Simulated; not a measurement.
# SiC (P6_3mc):Cr_Si, thermodynamic levels from a 108-atom cell

Wanted: the transition levels of a substitutional impurity in SiC (P6_3mc), from a cell of 108 host atoms with 1 Si taken out and 1 Cr put in.

Calculated with an electronic-structure code; place-levels on r2SCAN runs: charge-transition levels and formation energies with image-charge correction and potential alignment at the atomic sites; PAW set soft_1.

**Measured values to reproduce.**

“Charge spill-out and work function of few-layer graphene on SiC(0001)” (2018, arxiv:1806.04908) quotes from earlier work for SiC, 6H (bulk crystal, literature): band gap (indirect gap, experimental literature value) 3.03 eV [Literature value cited in passing in the theory part; temperature and measurement method …].

## 1. Set-up

The cell holds 108 atoms: 53 Si, 54 C and 1 Cr. Cell: a = 9.236 Å, b = 9.236 Å, c = 15.108 Å, α = 90.0°, β = 90.0°, γ = 120.0°. It derives from SiC (space group P6_3mc). Nearest the centre at fractional (0.667, 0.667, 0.500): Cr101 at 0.00 Å, C71 at 1.89 Å, C107 at 1.89 Å, C59 at 1.89 Å, C104 at 1.89 Å, Si77 at 3.08 Å, Si53 at 3.08 Å, Si5 at 3.08 Å.

Screening for the image-charge correction: ε∞ = (7.09, 7.09, 7.35), ε0 = (10.43, 10.43, 10.95), computed on the host (DFPT, PBEsol, on the r2SCAN cell), and a cell off the functional's own equilibrium shifts the ionic part.

The cell's shortest repeat is 9.2 Å.

## 2. Charge states

A transition level is the Fermi level at which two charge states cost the same, so each charge needs its own total energy, at its own relaxed structure.

Each atom starts 0.05 Å or so off its site in a random direction: a symmetric start keeps its symmetry, and would miss off-centre moves and Jahn–Teller distortions. Forces are taken at one point at (¼, ¼, ¼). The cell holds 1 electron more than the neutral one, with a uniform background that keeps it neutral on the whole. The electron count is odd, so at least one spin is unpaired; this run locks the moment at 1 μB.

The sampling was tested on the host first: at the k-points planned (1x1x1 shifted 0.25 0.25 0.25) its energy lies -0.041 eV an atom from the dense-mesh value, a large miss, so this sampling is coarse for the host.

One state's input; the others differ in charge, spin, start and seed, and in occupations where the table says so.

qm1_M1.relax/input.yaml reads:

```yaml
crystal:
  lattice:
    - [3.07866498, 0.0, 0.0]
    - [-1.53933249, 2.66620208, 0.0]
    - [0.0, 0.0, 15.1078644]
  atoms:
    - { symbol: Si, position: [0.33333333, 0.66666667, 0.8329854] }
    - { symbol: Si, position: [0.66666667, 0.33333333, 0.3329854] }
    - { symbol: Si, position: [0.66666667, 0.33333333, 0.66650102] }
    - { symbol: Si, position: [0.33333333, 0.66666667, 0.16650102] }
    - { symbol: Si, position: [0.0, 0.0, 0.49972248] }
    - { symbol: Si, position: [0.0, 0.0, 0.99972248] }
    - { symbol: C, position: [0.0, 0.0, 0.87436694] }
    - { symbol: C, position: [0.0, 0.0, 0.37436694] }
    - { symbol: C, position: [0.33333333, 0.66666667, 0.70799668] }
    - { symbol: C, position: [0.66666667, 0.33333333, 0.20799668] }
    - { symbol: C, position: [0.66666667, 0.33333333, 0.54152848] }
    - { symbol: C, position: [0.33333333, 0.66666667, 0.04152848] }
  supercell: [3, 3, 1]
  defects: [{ substitution: { at: 100, symbol: Cr } }]
total_charge: -1
basis:
  ecutwfc: 500
  xc_grid: 2
hamiltonian:
  xc: r2scan
  pseudopotentials: { kind: paw, paw: { folder: soft_1 } }
kpoints:
  mp_grid: { grid: [1, 1, 1], shift: [0.25, 0.25, 0.25] }
magnetization:
  spin_polarized: true
  initial_magnetization: 1
  spin_locking: { lock_magnetization: hard }
scf:
  occupations: { method: fixed }
  max_iter: 60
output:
  forces: true
  charged_corrections:
    epsilon: [7.09, 7.09, 7.35]
    static_epsilon: [10.43, 10.43, 10.95]
relax:
  f_tol: 0.02
  max_steps: 80
  random_displacement: { amplitude: 0.05, seed: 210 }
checkpoint:
  write: "../qm1_M1.relax.run"
  compress: false
  write_wavefunctions: true
  write_every: 100000
```

On the command line:

```sh
$ dft run input.yaml --threads 4 --pin off --max-ram 15073MiB --backend cpu --events-out ev --progress --plain --runs-dir out
```

The relaxed structure is kept and the sampling changed to a 2×2×2 shifted mesh.

The run of this state that the levels use, under r2SCAN:

qm1_M1.point/input.yaml reads:

```yaml
crystal:
  checkpoint: "../qm1_M1.relax.run"
  host: checkpoint
total_charge: -1
basis:
  ecutwfc: 500
  xc_grid: 2
hamiltonian:
  xc: r2scan
  pseudopotentials: { kind: paw, paw: { folder: soft_1 } }
kpoints:
  mp_grid: { grid: [2, 2, 2], shift: [0.5, 0.5, 0.5] }
magnetization:
  spin_polarized: true
  initial_magnetization: 1
  spin_locking: { lock_magnetization: hard }
scf:
  occupations: { method: fermi_dirac, width: 0.01 }
  max_iter: 60
output:
  forces: true
  eigenvalues: true
  charged_corrections:
    epsilon: [7.09, 7.09, 7.35]
    static_epsilon: [10.43, 10.43, 10.95]
    defect_position: [0.666667, 0.666667, 0.499722]
  eigenstates: { localisation: true }
  populations: true
  efg: {}
checkpoint:
  read: "../qm1_M1.relax.run"
  write: "../qm1_M1.point.run"
  compress: false
  write_wavefunctions: false
  write_every: 100000
```

Relaxations under r2SCAN at one point at (¼, ¼, ¼); times on 4 threads of Arm Neoverse V2, shared host:

```
charge  moment (μB)  occupations    outcome  steps  largest displacement against the far atoms (Å)     time
    −1            1        fixed  converged      6                                            0.09  7.5 min
     0            0        fixed  converged      8                                            0.05  8.8 min
     0            2        fixed  converged      5                                            0.07  6.3 min
    +1            1        fixed  converged      7                                            0.05  7.7 min
```

Single points under r2SCAN at a 2×2×2 shifted mesh; times on 4 threads of Arm Neoverse V2, shared host:

```
charge  moment (μB)  occupations    outcome     time
    −1            1  fermi-dirac  converged   27 min
     0            0  fermi-dirac  converged  3.9 min
     0            2  fermi-dirac  converged  7.4 min
    +1            1  fermi-dirac  converged  7.8 min
```

Distances (Å) from Cr101 to the nearest atoms after relaxation with r2SCAN:

```
charge  moment (μB)      1.      2.      3.      4.       5.       6.
    −1            1  C 1.94  C 1.96  C 1.96  C 1.99  Si 3.05  Si 3.06
     0            0  C 1.91  C 1.92  C 1.92  C 1.94  Si 3.08  Si 3.08
     0            2  C 1.93  C 1.95  C 1.95  C 1.95  Si 3.07  Si 3.07
    +1            1  C 1.89  C 1.90  C 1.90  C 1.91  Si 3.09  Si 3.09
```

## 3. place-levels, r2SCAN

A charged cell interacts with its images and the background, and its potential has another zero than the host's. place-levels removes the first by a point-charge model, screened by the static dielectric constant since the ions have relaxed around the charge, and the second by comparing potentials at atoms far from the defect.

The host is a run of the defect-free crystal in the same cutoffs, grids and k-points, so that basis and sampling errors cancel in part in the differences. The host is run in a cell of 12 atoms on a matching mesh. Its band edges are searched through the zone by a band path, so the gap is smaller than, or equal to, that on the mesh. Chemical potentials are energies per atom of Si (diamond) and Cr (bcc, antiferromagnetic), run with the same functional and cutoff.

levels.point.yaml reads:

```yaml
host:
  run: host.point.run
states: [qm1_M1.point.run, q0.point.run, q0_M2.point.run, qp1_M1.point.run]
geometry_from:
  qm1_M1.point.run: qm1_M1.relax.run
  q0.point.run: q0.relax.run
  q0_M2.point.run: q0_M2.relax.run
  qp1_M1.point.run: qp1_M1.relax.run
  host.point.run: host.relax.run
chemical_potentials:
  Si:
    energy: -639.06578
    dataset: <sha256 of the dataset>
  Cr:
    energy: -3382.701291
    dataset: "<sha256 of the dataset>"
epsilon: [7.09, 7.09, 7.35]
static_epsilon: [10.43, 10.43, 10.95]
vertical:
  - { from: qm1_M1.point.run, to: qm1_M1.point_neutral.run }
  - { from: qp1_M1.point.run, to: qp1_M1.point_neutral.run }
```

On the command line:

```sh
$ dft place-levels levels.point.yaml -- --threads 4 --pin off --max-ram 15073MiB
```

Numbers of over 12 decimals in the logs are rounded to 6 here.

The program printed:

```text
[... repeated set-up lines and file paths are left out, and long positions are rounded to six places ...]
(+1/0) 0.007 eV above the valence edge, 2.361 eV under the conduction edge
(0/-1) 2.455 eV above the valence edge (+2.559 eV without the band-filling correction), in the conduction band
formation energy of charge +1: +2.425 eV with the Fermi level at the valence edge
formation energy of charge 0: +2.432 eV with the Fermi level at the valence edge
formation energy of charge -1: +4.887 eV with the Fermi level at the valence edge
vertical -1 to 0: no energy, since no alignment is typed
  the change from vertical[0].from (qm1_M1.point.run) to vertical[0].to (qm1_M1.point_neutral.run): by its potential at epsilon [7.09, 7.09, 7.35] it stands at 0.620 0.710 0.562, with an rms radius of about 3.4 Å (1.8 1.8 2.3 Å across the planes of the cell's [...]
vertical +1 to 0: no energy, since no alignment is typed
  the change from vertical[1].from (qp1_M1.point.run) to vertical[1].to (qp1_M1.point_neutral.run): by its potential at epsilon [7.09, 7.09, 7.35] it stands at 0.628 0.706 0.501, with an rms radius of about 2.1 Å (1.3 1.3 1.1 Å across the planes of the cell's [...]
  edges by r2scan, gap 2.368 eV; the host is sampled to repeats of 18.47 Å
  the defect's cells are sampled to repeats of 18.47 Å, like sampling
  charge +1: -50882.5777 eV with its correction of +0.214 eV, at epsilon [10.43, 10.43, 10.95], aligned at sites: +0.0472 eV, mean over 73 atomic sites at or beyond 4.62 Å from the host's site at [0.6663, 0.6671, 0.4997] by the defect at [0.6667, 0.6667, [...]
  charge 0: +0.000 eV for its dipole among its images, -0.000 omitted
  charge -1: -50861.1428 eV with its correction of +0.068 eV, at epsilon [10.43, 10.43, 10.95], aligned at sites: +0.0984 eV, mean over 73 atomic sites at or beyond 4.62 Å from the host's site at [0.6663, 0.6671, 0.4997] by the defect at [0.6667, 0.6667, [...]
  charge 0: states[1] (q0.point.run) stands 1.488 eV higher, with a moment of 0.00 μB against 2.00
  states[1] (q0.point.run): levels filled in part (TS 0.009 eV): its energy is of no whole electron's
  of states[3] (qp1_M1.point.run): stability_check_not_made
  of states[2] (q0_M2.point.run): stability_check_not_made
  of states[0] (qm1_M1.point.run): it parts from the run at its places by a charge that spreads by about 1.8 Å along one vector (1.4 Å or more is wide), by its potential at epsilon [7.09, 7.09, 7.35], taken for that of held ions (one typed too small widens [...]
  of vertical[0].from (qm1_M1.point.run): its moments are held at its close (magnetization.spin_locking), by a field of 0.052 eV a Bohr magneton, and its energy and levels are of the state that this holds: a run that lets them go can end lower; [...]
  vertical[0].to (qm1_M1.point_neutral.run): levels filled in part (TS 0.010 eV): its energy is of no whole electron's
  of vertical[1].from (qp1_M1.point.run): stability_check_not_made
  vertical[1].to (qp1_M1.point_neutral.run): levels filled in part (TS 0.008 eV): its energy is of no whole electron's
```

It took 0.47 s on 4 threads of Arm Neoverse V2, shared host.

Levels between the charges placed, in eV above the valence top:

```
        gap (eV)  (+1/0)  (0/−1)
r2SCAN      2.37    0.01    2.45
```

Corrections by state:

```
charge  moment (μB)  image terms and alignment (eV)  band filling (eV)                                  ε used  over the lowest of its charge, as the program ranks them, band filling apart (eV)
    +1          1.0                           0.214                  -  principal values (10.43, 10.43, 10.95)                                                                              0.000
     0          2.0                           0.000                  -                                       -                                                                              0.000
    −1          1.0                           0.068             -0.105  principal values (10.43, 10.43, 10.95)                                                                              0.000
     0          0.0                           0.000                  -                                       -                                                                              1.488
```

The charged structures listed were also run neutral, and place-levels reads from each pair, by the potential or the spins, how wide the charge is by which they differ; that can be the carrier of either run.

```
charge  rms radius (Å)  spread where it is widest against the cell (Å)  wide from (Å)  reading
    +1             2.1                                            1.29           1.39   narrow
    −1             3.4                                            1.80           1.39     wide
```

The neutral runs of these pairs need not share the spin of the lowest neutral state, and very wide values only mean spread over the cell.

From the program's caveats on the states, each cut to its opening words:

- charge +1 (1 μB), 0 (2 μB), −1 (1 μB): flagged: stability check not made
- charge −1 (1 μB): it parts from the run at its places by a charge that spreads by about 1.8 Å along one vector (1.4 Å or more is wide), by its potential at epsilon [7.09, 7.09, [...]
- charge −1 (1 μB): a band-filling correction moves a carrier to the host's band edge, which changes its energy by -0.105 eV
- charge −1 (1 μB): the host's ions (past the first shell or, of a walk that freed a part, those that it held) aren't shown at rest: they stand up to 0.016 Å off their sites, 0.30 [...]
- charge −1 (1 μB): its moments are held at its close (magnetization.spin_locking), by a field of 0.052 eV a Bohr magneton, and its energy and levels are of the state that this [...]
- charge −1 (1 μB): flagged: look outside group

The host's formation energy from the elements is -0.356 eV per atom; it sets how far the chemical potentials can move.

Formation energies (eV), C-rich (Δμ(C) = 0.00 eV, Δμ(Si) = -0.71 eV, Δμ(Cr) = 0.00 eV):

```
charge  Fermi level at the valence top  at the conduction bottom
    +1                            1.71                      4.08
     0                            1.72                      1.72
    −1                            4.17                      1.81
```

Formation energies (eV), Si-rich (Δμ(Si) = 0.00 eV, Δμ(C) = -0.71 eV, Δμ(Cr) = 0.00 eV):

```
charge  Fermi level at the valence top  at the conduction bottom
    +1                            2.42                      4.79
     0                            2.43                      2.43
    −1                            4.89                      2.52
```

## 4. Effect of the sampling

The relaxations' own energies give the levels at their sampling, for comparison.

levels.relax_mesh.yaml reads:

```yaml
host:
  run: host.relax.run
states: [qm1_M1.relax.run, q0.relax.run, q0_M2.relax.run, qp1_M1.relax.run]
chemical_potentials:
  Si:
    energy: -639.06578
    dataset: <sha256 of the dataset>
  Cr:
    energy: -3382.701291
    dataset: "<sha256 of the dataset>"
```

On the command line:

```sh
$ dft place-levels levels.relax_mesh.yaml -- --threads 4 --pin off --max-ram 15073MiB
```

The program printed:

```text
(+1/0) 0.075 eV above the valence edge, 2.303 eV under the conduction edge
[...]
formation energy of charge +1: +2.693 eV with the Fermi level at the valence edge
formation energy of charge 0: +2.768 eV with the Fermi level at the valence edge
formation energy of charge -1: +5.234 eV with the Fermi level at the valence edge
  edges by r2scan, gap 2.378 eV; the host is sampled to repeats of 16.00 Å
[... the lines on each state left out ...]
```

It took 0.15 s on 4 threads.

Levels between neighbouring charges, in eV above the valence top:

```
                        gap (eV)  (+1/0)  (0/−1)
one point at (¼, ¼, ¼)      2.38    0.08    2.47
  a 2×2×2 shifted mesh      2.37    0.01    2.45
```

Going from one point at (¼, ¼, ¼) to a 2×2×2 shifted mesh moves the levels that carry no band-filling term by up to 0.07 eV and formation energies against the elements by up to 0.35 eV; band-filling terms, which differ between samplings, are in these energies.

## 5. Results

| Property | Result |
| --- | --- |
| gap of the host | 2.37 eV (r2SCAN) |
| level (plus 1/0) | 0.01 eV above the valence top |
| level (0/minus 1) | 2.45 eV above the valence top, past the conduction bottom (2.56 eV above the valence top without the band-filling term) |
| lowest of the charges placed, just above the valence top (0.02 eV) | 0 |
| lowest of the charges placed, just below the conduction bottom (0.02 eV) | 0 |
| lowest formation energy at mid-gap of the charges run, C-rich | 1.72 eV |
| lowest formation energy at mid-gap of the charges run, Si-rich | 2.43 eV |

In words: Of the charges placed (−1, 0 and +1), 0 is the lowest from 0.02 eV above the valence top to 0.02 eV below the conduction bottom, a gap of 2.37 eV. (+1/0) lies 0.01 eV from a band edge, less than the doubt on such levels. States placed: +1 at 1 μB; 0 at 2 μB and 0 μB; −1 at 1 μB. Other spin states or structures, where not listed, weren't placed. The program finds carriers beyond a band edge of the host and adds a band-filling term at charge −1 (-0.10 eV); steps to such a charge show no bound level, and a defect level inside a band would be read the same way. Cr is taken at its element; compounds, which aren't counted here, bound the chemical potentials and would shift these formation energies. Going from one point at (¼, ¼, ¼) to a 2×2×2 shifted mesh moves the levels that carry no band-filling term by up to 0.07 eV and formation energies against the elements by up to 0.35 eV; band-filling terms, which differ between samplings, are in these energies. Keep in mind: r2SCAN makes the gap too small and tends to spread out bound carriers; force components of up to 0.35 eV/Å remain in a run at the final settings.

Calculation against experiment:

| quantity | measured | r2SCAN |
| --- | --- | --- |
| band gap (least gap of the host) (eV) | 3.03 | 2.37 (-0.66 eV) |

Measured values from arxiv:1806.04908 (2018).

Verdict: The band gap is off by -0.66 eV: a clear miss. Local and semilocal functionals usually give gaps below the measured ones. Zero-point and thermal motion shift the measured gap.

[Logs are printed without paths, hosts, clocks, repeated set-up lines and the standing remarks that a program may print on its own settings, such as how far it seeks lower states.]

[Hosts, paths, dates, database ids (printed as entryN), source tags and the programs' standing remarks are cut or masked in the printed files.]

[Where a table of states has a column of steps, it counts the stored structures, which are thinned; the runs took as many ionic steps or more.]

[A defect's name tells the site on which it was built; relaxed atoms can leave that site.]

[For some hosts the program warned that the k-mesh of the response run may be too coarse for force constants and the static dielectric constant; such warnings are not shown here.]
